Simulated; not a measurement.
**Vibrations at H_i in La2O3 (P-3m1)**

Aim: the vibrational modes that H_i brings to La2O3 (P-3m1) at charge +1. Model: a cell of 90 host atoms with 1 H put in, relaxed beforehand.

Method: plane-wave PAW DFT, PBE; finite-displacement force constants among the atoms nearest to a defect, the others at rest; PAW set soft_1.

### 1. Set-up

The cell holds 91 atoms: 36 La, 54 O and 1 H. Its edges and angles: a = 11.822 Å, b = 11.822 Å, c = 12.376 Å, α = 90.0°, β = 90.0°, γ = 120.0°. It derives from La2O3 (space group P-3m1). Nearest the centre at fractional (0.707, 0.626, 0.545): H91 at 0.75 Å, O90 at 1.07 Å, La77 at 1.93 Å, O88 at 2.22 Å, O48 at 2.56 Å, La41 at 2.93 Å, La81 at 2.94 Å, La47 at 3.00 Å. The cell carries charge +1.

The cell's shortest repeat is 11.8 Å.

### 2. Vibrational modes, charge +1

Forces under small displacements give the force constants. A mode that lives on the defect needs only the atoms around it, at up to six displacements each.

The 5 atoms nearest to the defect's light atom are displaced in turn, the others stay at rest.

Input file phon.qp1/input.yaml:

```yaml
crystal:
  lattice:
    - [11.82171805, -9.0e-08, 0.0]
    - [-5.91085895, 10.23790819, 0.0]
    - [0.0, 0.0, 12.37571901]
  atoms:
    - { symbol: La, position: [0.22283379217, 0.11171080936, 0.37644541662] }
    - { symbol: La, position: [0.11409206687, 0.22284600115, 0.12371414653] }
[... 7 atom lines left out ...]
    - { symbol: O, position: [0.00415453865, 0.01055944098, 0.50020786298] }
[... 13 atom lines left out ...]
    - { symbol: O, position: [0.11140237356, 0.88846321283, 0.32530800962] }
[... 2 atom lines left out ...]
    - { symbol: La, position: [0.10529310612, 0.88541603828, 0.62006968146] }
[... 1 atom line left out ...]
    - { symbol: O, position: [0.09921421966, 0.88237203263, 0.81497565983] }
    - { symbol: O, position: [0.00413284311, 0.65912676789, 0.50019450248] }
[... 3 atom lines left out ...]
    - { symbol: O, position: [0.44588626192, 0.22181855272, 0.32306823646] }
[... 2 atom lines left out ...]
    - { symbol: La, position: [0.44190637985, 0.21911620587, 0.62412372251] }
[... 3 atom lines left out ...]
    - { symbol: La, position: [0.55440681145, 0.44003454348, 0.37405731923] }
[... 1 atom line left out ...]
    - { symbol: O, position: [0.55658878883, 0.44415662339, 0.17867899466] }
    - { symbol: O, position: [0.44823566524, 0.55687057056, 0.32552730083] }
[... 1 atom line left out ...]
    - { symbol: La, position: [0.55592324063, 0.44253791698, 0.87598187813] }
    - { symbol: La, position: [0.4411923607, 0.55337668943, 0.62766282183] }
    - { symbol: O, position: [0.55674257099, 0.44412973222, 0.67540986106] }
    - { symbol: O, position: [0.44599961321, 0.55576810332, 0.82351411764] }
    - { symbol: O, position: [0.33185083763, 0.33111846519, 0.50099619939] }
    - { symbol: La, position: [0.55439120474, 0.77987127224, 0.37407433274] }
[... 4 atom lines left out ...]
    - { symbol: La, position: [0.55591588731, 0.7789190404, 0.87600509903] }
[... 1 atom line left out ...]
    - { symbol: O, position: [0.55676357273, 0.7781781897, 0.67542725382] }
[... 1 atom line left out ...]
    - { symbol: O, position: [0.33189553341, 0.66623853883, 0.50100864731] }
[... 9 atom lines left out ...]
    - { symbol: O, position: [0.67142768302, 0.00486616321, 0.5043743132] }
    - { symbol: La, position: [0.89287001987, 0.44460553173, 0.37522920103] }
[... 2 atom lines left out ...]
    - { symbol: O, position: [0.77841652359, 0.55569570011, 0.32572526328] }
[... 2 atom lines left out ...]
    - { symbol: La, position: [0.78010724487, 0.53854449156, 0.62727352496] }
    - { symbol: O, position: [0.89409426003, 0.43989249271, 0.6821674493] }
    - { symbol: O, position: [0.78038064948, 0.55314846421, 0.82124111846] }
    - { symbol: O, position: [0.67140209274, 0.3320928597, 0.50434783665] }
    - { symbol: La, position: [0.89310893663, 0.77930259876, 0.37344174746] }
[... 1 atom line left out ...]
    - { symbol: O, position: [0.88953072649, 0.77752989756, 0.18016014739] }
    - { symbol: O, position: [0.77841832571, 0.88822403004, 0.32575623553] }
[... 1 atom line left out ...]
    - { symbol: La, position: [0.88292758902, 0.77422446647, 0.87641660576] }
    - { symbol: La, position: [0.78012599884, 0.90712836667, 0.62731593531] }
    - { symbol: O, position: [0.8677990633, 0.76668574729, 0.65166116122] }
    - { symbol: O, position: [0.78038557259, 0.89276870348, 0.82128313887] }
    - { symbol: O, position: [0.65926185933, 0.66236035014, 0.49509449626] }
    - { symbol: H, position: [0.72577980933, 0.69565727167, 0.55291121901] }
  host:
    repeats: [3, 3, 2]
    atoms:
      - { symbol: La, position: [0.66666667, 0.33333333, 0.75262921] }
      - { symbol: La, position: [0.33333333, 0.66666667, 0.24737079] }
      - { symbol: O, position: [0.66666667, 0.33333333, 0.35468773] }
      - { symbol: O, position: [0.33333333, 0.66666667, 0.64531227] }
      - { symbol: O, position: [0.0, 0.0, 0.0] }
total_charge: 1
basis:
  ecutwfc: 420
  xc_grid: 2
hamiltonian:
  xc: pbe
  pseudopotentials: { kind: paw, paw: { folder: soft_1 } }
kpoints:
  mp_grid: { grid: [1, 1, 1] }
scf:
  occupations: { method: fermi_dirac, width: 0.01 }
  max_iter: 100
output: {}
checkpoint:
  read: "../qp1.relax_smeared.run"
  write: "../phon.qp1.run"
  compress: false
  write_wavefunctions: false
  write_every: 100000
phonons:
  supercell: [1, 1, 1]
  displaced_sites: [76, 86, 87, 89, 90]
```

The run is started by

```bash
$ dft run input.yaml --threads 4 --pin off --max-ram 7536MiB --backend cpu --events-out ev --progress --plain --runs-dir out
```

Numbers of over 12 decimals in the logs are rounded to 6 here.

Log:

```text
[... repeated set-up lines and file paths are left out, and long positions are rounded to six places ...]
Engine: dft, aarch64-unknown-linux-gnu
Pseudopotentials: kind: paw
Pseudopotential: La, paw, valence charge 11, recommended cutoff 420 eV (normal), soft_1/La.paw
Pseudopotential: O, paw, valence charge 6, recommended cutoff 420 eV (normal), soft_1/O.paw
Pseudopotential: H, paw, valence charge 1, recommended cutoff 420 eV (normal), soft_1/H.paw
Functional definition: PBE
  parameter kappa = 0.804
  parameter beta = 0.066725
  exchange = pbe_x(kappa = kappa, mu = beta*pi^2/3)
  correlation = pbe_c(beta = beta)
Crystal: 91 atoms, lattice volume = 1497.829 Å³
Basis set: ecut = 420 eV, 29333 PW (Γ), exchange–correlation on 160×160×180 points (8 copies of the dense FFT grid, shifted against one another)
Bands: 451, of which v1, the nominal top of the filled ones, is band 360 counted from 1 (359 counted from 0)
Symmetry: 1 space group operations
k-points: 1
Non-local potential: La, projectors of the file, l = 0: 3, l = 1: 2, l = 2: 2, l = 3: 3
Non-local potential: O, projectors of the file, l = 0: 2, l = 1: 2, l = 2: 1
Non-local potential: H, projectors of the file, l = 0: 2, l = 1: 1
PAW form: soft (Blöchl's): semilocal exchange-correlation on the pseudo side does not see the compensation charge
PAW one-centre angular grid: La, 590 points (default); XC on 64 Gauss nodes
PAW one-centre angular grid: O, 110 points (default); XC on 64 Gauss nodes
PAW one-centre angular grid: H, 110 points (default); XC on 64 Gauss nodes
Initial density: read from a saved state, or passed on in memory by an earlier SCF of this step, an earlier step, the calling program or the single point that the run made first
Stability of the state it starts from, as read at its close in the unpolarized treatment: not read negative (Ritz values of 1 − χ₀K, real part plus size of imaginary part, from 1.1 to 1.5, by its mixing steps under no symmetry)
Initial wavefunctions: those read from a saved state, or passed on in memory by an earlier step or the calling program
Functional: x = pbe(κ = 0.804, μ = 0.219515), c = pbe(β = 0.066725)
iter 1 solved again at ethr=6.54e-12 eV; its pass at ethr=3.10e-3 eV (dr2=4.71e-8 eV) is discarded
SCF iter   1: F=—  HF=-255851.875628 eV  |F-HF|=—  |Δ(HF+E_count)|=         —  Δρ=1.97e-6  dr2=4.70e-8  ethr=6.54e-12  ⟨swp⟩=4.0  Hψ=1606  notcnv=0
preconditioner: auto → Resta (q_TF=auto, 2.415 Å⁻¹)  ε∞=4.8  [insulator: Δε(μ)=3.846 eV  Ē_g=12.473 eV  σ=0.010 eV  W_gap=1.00  n_scr=362 (ndim 8)  ℏωp=24.4 eV  f_vac=0.023  D(μ)=0.00/eV (n_scr^D=0)  ε∞_Penn≈4.8]
SCF iter   2: F=—  HF=-255851.875628 eV  |F-HF|=—  |Δ(HF+E_count)|=   6.98e-9  Δρ=9.84e-7  dr2=1.31e-8  ethr=6.52e-12  ⟨swp⟩=2.0  Hψ=775  notcnv=0
SCF iter   3: F=—  HF=-255851.875628 eV  |F-HF|=—  |Δ(HF+E_count)|=   4.25e-9  Δρ=5.49e-7  dr2=4.74e-9  ethr=1.81e-12  ⟨swp⟩=2.0  Hψ=740  notcnv=0
SCF iter   4: F=—  HF=-255851.875628 eV  |F-HF|=—  |Δ(HF+E_count)|=   5.36e-9  Δρ=3.55e-7  dr2=1.73e-9  ethr=1.00e-12  ⟨swp⟩=3.0  Hψ=776  notcnv=0
SCF iter   5: F=—  HF=-255851.875628 eV  |F-HF|=—  |Δ(HF+E_count)|=  7.57e-10  Δρ=6.44e-8  dr2=1.07e-10  ethr=1.00e-12  ⟨swp⟩=2.0  Hψ=702  notcnv=0
SCF iter   6: F=-255851.875628 eV  HF=-255851.875628 eV  |F-HF|=5.82e-11  |Δ(HF+E_count)|=  1.16e-10  Δρ=2.84e-8  dr2=1.36e-11  ethr=1.00e-12  ⟨swp⟩=5.0  Hψ=1500  notcnv=0
SCF 1 converged in 6 iterations: F = -255851.875628 eV  dr2 = 1.36e-11
[...]
SCF 2 converged in 10 iterations: F = -255851.875564 eV  dr2 = 3.98e-12
[...]
SCF 3 converged in 8 iterations: F = -255851.875583 eV  dr2 = 7.46e-13
[...]
SCF 4 converged in 9 iterations: F = -255851.875598 eV  dr2 = 5.39e-12
[...]
SCF 5 converged in 8 iterations: F = -255851.875608 eV  dr2 = 8.71e-13
[...]
SCF 6 converged in 9 iterations: F = -255851.875545 eV  dr2 = 6.02e-12
[...]
SCF 7 converged in 8 iterations: F = -255851.875554 eV  dr2 = 8.86e-13
[...]
SCF 8 converged in 10 iterations: F = -255851.875585 eV  dr2 = 2.17e-12
[...]
SCF 9 converged in 8 iterations: F = -255851.875580 eV  dr2 = 6.52e-13
[...]
SCF 10 converged in 9 iterations: F = -255851.875607 eV  dr2 = 3.39e-12
[...]
SCF 11 converged in 8 iterations: F = -255851.875598 eV  dr2 = 1.07e-12
[...]
SCF 12 converged in 10 iterations: F = -255851.875559 eV  dr2 = 5.37e-12
[...]
SCF 13 converged in 8 iterations: F = -255851.875566 eV  dr2 = 5.96e-13
[...]
SCF 14 converged in 10 iterations: F = -255851.875580 eV  dr2 = 4.47e-12
[...]
SCF 27 converged in 8 iterations: F = -255851.875581 eV  dr2 = 6.47e-13
[...]
SCF 28 converged in 9 iterations: F = -255851.875604 eV  dr2 = 4.43e-12
[...]
SCF 29 converged in 8 iterations: F = -255851.875594 eV  dr2 = 5.96e-13
[...]
SCF 30 converged in 9 iterations: F = -255851.875620 eV  dr2 = 3.20e-12
[...]
SCF 31 converged in 8 iterations: F = -255851.875617 eV  dr2 = 5.76e-13
SCF converged after 6 iterations
Free energy (F): -255851.875628 eV
Harris-Foulkes:  -255851.875628 eV  (|F-HF|=5.82e-11)
Internal energy: -255851.875628 eV  (E = F + TS)
E sigma→0 (E₀):  -255851.875628 eV
Fermi energy:    11.314472 eV
--- Per-component energies (eV) ---
  E_band       = -341.480889
  E_kinetic    = 15846.306522
  E_local      = -27341.968045  (includes V_loc(G=0)·N_el)
  E_nonlocal   = 5960.627363
  E_hartree    = 10193.685918
  E_xc         = -9072.810202
  E_vxc        = -10234.234720  (∫ρ·V_xc dr)
  E_paw        = -203776.582315  (= ΣΔE_a)
  E_vpaw       = -4959.623575  (= ΣTr[D̂ρ^β])
  E_aug_tail   = 0.039731  (compensation charges beyond the density's cutoff)
  E_ewald      = -47661.174601
  E_smearing   = -0.000000  (= −TS)
  E_closure    = 0.000000  (closes the sum)
  E_deformation_potential = 20.200672  (in the stress; not in F)
  Σ components = -255851.875628   (vs F -255851.875628, Δ=0.00e0)
--- Forces (eV/Å), atoms counted from 1 ---
  atom   1  La    -0.00162818     0.00121346     0.00033125
  atom   2  La    -0.00118161    -0.00058925    -0.00043419
  [... 38 atoms left out ...]
  atom  41  La    -0.00031692    -0.00049225     0.00135091
  [... 5 atoms left out ...]
  atom  47  La     0.00100883     0.00058579     0.00044304
  atom  48  O      0.00041829     0.00058248    -0.00053719
  [... 25 atoms left out ...]
  atom  74  O     -0.00071444     0.00088910    -0.00045551
  [... 2 atoms left out ...]
  atom  77  La    -0.00128530    -0.00064995     0.00164497
  [... 3 atoms left out ...]
  atom  81  La    -0.00192094     0.00041068     0.00282593
  [... 5 atoms left out ...]
  atom  87  La    -0.00145397    -0.00668564    -0.00356823
  atom  88  O      0.00950667     0.00212015     0.00065424
  [... 1 atom left out ...]
  atom  90  O     -0.00372075    -0.00211747    -0.00169568
  atom  91  H      0.00095696     0.00180794    -0.00163429
  max |Σ_I F_I| component: 3.37e-6 eV/Å
--- Band table (eV) ---
  k-point 0: bands = ["-20.4352", "-20.3562", "-20.3447", "-20.3136", [... 443 left out ...] "14.6123", "14.6141", "14.6181", "14.6194"]
--- Phonons: 30 displaced members + reference (amplitude 0.0025 Å, Σ member SCF iterations 264) ---
  symmetry images taken by strict's conditions (phonons.symmetry_images: auto; settled by no image being taken that strict refuses)
  force constants formed among 5 of 91 sites (La 76, La 86, O 87, O 89, H 90); the other 86 at rest. The modes move the named sites alone.
  the frequencies, the zero-point energy and the sums are of the block with the acoustic sum rule laid on its rows. Row sums over every site: 3.2e-4 eV/Å² at the most
  transpose residual: 2.4e-4 eV/Å²
  largest component of a force at the reference: 9.5e-3 eV/Å on a named site, 7.3e-3 eV/Å on a site at rest
  frequencies among the named sites at Γ of the cell (cm⁻¹): 129.20 130.82 141.54 144.18 157.78 191.68 197.60 231.77 241.85 263.41 341.17 419.46 682.54 1160.23 3282.66
  unstable modes among the named sites: 0
  frequencies as built, with no sum rule (cm⁻¹): 129.20 130.82 141.54 144.18 157.78 191.68 197.59 231.77 241.84 263.40 341.16 419.46 682.55 1160.23 3282.65
  zero-point energy: 0.478325 eV/cell   skipped modes (ω ≤ 0): 0
  not written: the harmonic force-constant file, the file of eigenvectors (these modes' are written with the force constants), the density of states and the dispersion, which are of every site
```

Run time: 11 min. Hardware: 4 threads of Arm Neoverse V2, shared host; peak memory 2.3 GiB.

The column dr2 measures how far the density is from self-consistency, as an energy; F and HF (Harris–Foulkes) agree once it is small.

Frequencies (cm⁻¹): 129, 131, 142, 144, 158, 192, 198, 232, 242, 263, 341, 419, 683, 1160, 3283.

The highest modes, neighbours within 0.3 cm⁻¹ together, with the atoms that hold the largest share of the mass-weighted motion:

| mode (cm⁻¹) | modes | mostly on | share |
| --- | --- | --- | --- |
| 3283 | 1 | H91 | 0.94 |
| 1160 | 1 | H91 | 0.99 |
| 683 | 1 | H91 | 0.95 |
| 419 | 1 | O88 | 0.97 |
| 341 | 1 | O88 | 0.90 |
| 263 | 1 | 2 O atoms | 0.96 |
| 242 | 1 | 2 O atoms | 0.90 |
| 232 | 1 | O90 | 0.96 |
| 198 | 1 | 2 O atoms | 0.83 |
| 192 | 1 | 2 La atoms | 0.96 |
| 158 | 1 | 2 La atoms | 0.96 |
| 144 | 1 | 2 La atoms | 0.98 |

Displacements in the mode at 3283 cm⁻¹, the longest set to 1:

| atom | x | y | z |
| --- | --- | --- | --- |
| H91 | -0.59 | -0.34 | -0.74 |
| O90 | 0.04 | 0.02 | 0.05 |

The same force constants with one atom's mass changed (harmonic; one of equivalent atoms and modes; a selection: the three modes with most weight on each atom were tried, and rows pass where the shift fits the atom's share). 0.113 u is the muon, whose zero-point motion makes the harmonic value poor.

| atom | mass (u) | new mass (u) | mode (cm⁻¹) | with the new mass (cm⁻¹) | old over new |
| --- | --- | --- | --- | --- | --- |
| H91 | 1.008 | 0.113 | 3283 | 9508 | 0.345 |
| H91 | 1.008 | 0.113 | 1160 | 3447 | 0.337 |
| H91 | 1.008 | 0.113 | 682 | 1998 | 0.342 |
| H91 | 1.008 | 2.014 | 3283 | 2395 | 1.370 |
| H91 | 1.008 | 2.014 | 1160 | 824 | 1.407 |
| H91 | 1.008 | 2.014 | 682 | 495 | 1.378 |
| H91 | 1.008 | 3.016 | 3283 | 2016 | 1.629 |
| H91 | 1.008 | 3.016 | 1160 | 677 | 1.714 |
| H91 | 1.008 | 3.016 | 682 | 418 | 1.634 |
| O88 | 15.999 | 17.999 | 420 | 396 | 1.059 |
| O88 | 15.999 | 17.999 | 341 | 324 | 1.053 |
| O90 | 15.999 | 17.999 | 263 | 253 | 1.039 |
| O88 | 15.999 | 17.999 | 242 | 236 | 1.026 |
| O90 | 15.999 | 17.999 | 232 | 219 | 1.058 |

### 3. Summary of results

```yaml
atoms_displaced: 5
highest_modes: 3283, 1160, 683, 419 cm⁻¹
highest_mode_lies_on: H91, share 0.94
```

The highest mode among the displaced atoms lies at 3283 cm⁻¹, with a share of 0.94 on H91. More than 3 % above the host's highest zone-centre mode (537 cm⁻¹, from a linear-response run of the host's unit cell, which may be at another functional or a lower cutoff, so it is good to some per cent) lie 3283 cm⁻¹ (H91), 1160 cm⁻¹ (H91), 683 cm⁻¹ (H91). A mode above the host's spectrum can't spread into the crystal, and holding atoms can only lower the highest mode, so that one is local unless the host has higher modes off the zone centre. In the relaxed cell the nearest neighbours of H91 are O90 at 0.99 Å, O88 at 1.90 Å and La77 at 2.43 Å. Deuterium moves the 3283 cm⁻¹ mode to 2395 cm⁻¹, a ratio of 1.370 against √2 = 1.414 for a hydrogen on a fixed wall. These values are harmonic: anharmonicity lowers a free stretch of hydrogen by some per cent, and for hydrogen in a short hydrogen bond or a bridge it is much larger. Limits: harmonic modes at zero temperature, the far atoms held, one cell of 91 atoms sampled at the zone centre, and PBE's own bond lengths, which move frequencies by a few per cent.

[Logs are printed without paths, hosts, clocks, repeated set-up lines and the standing remarks that a program may print on its own settings, such as how far it seeks lower states.]

[Hosts, paths, dates, database ids (printed as entryN), source tags and the programs' standing remarks are cut or masked in the printed files.]

[For some hosts the program warned that the k-mesh of the response run may be too coarse for force constants and the static dielectric constant; such warnings are not shown here.]
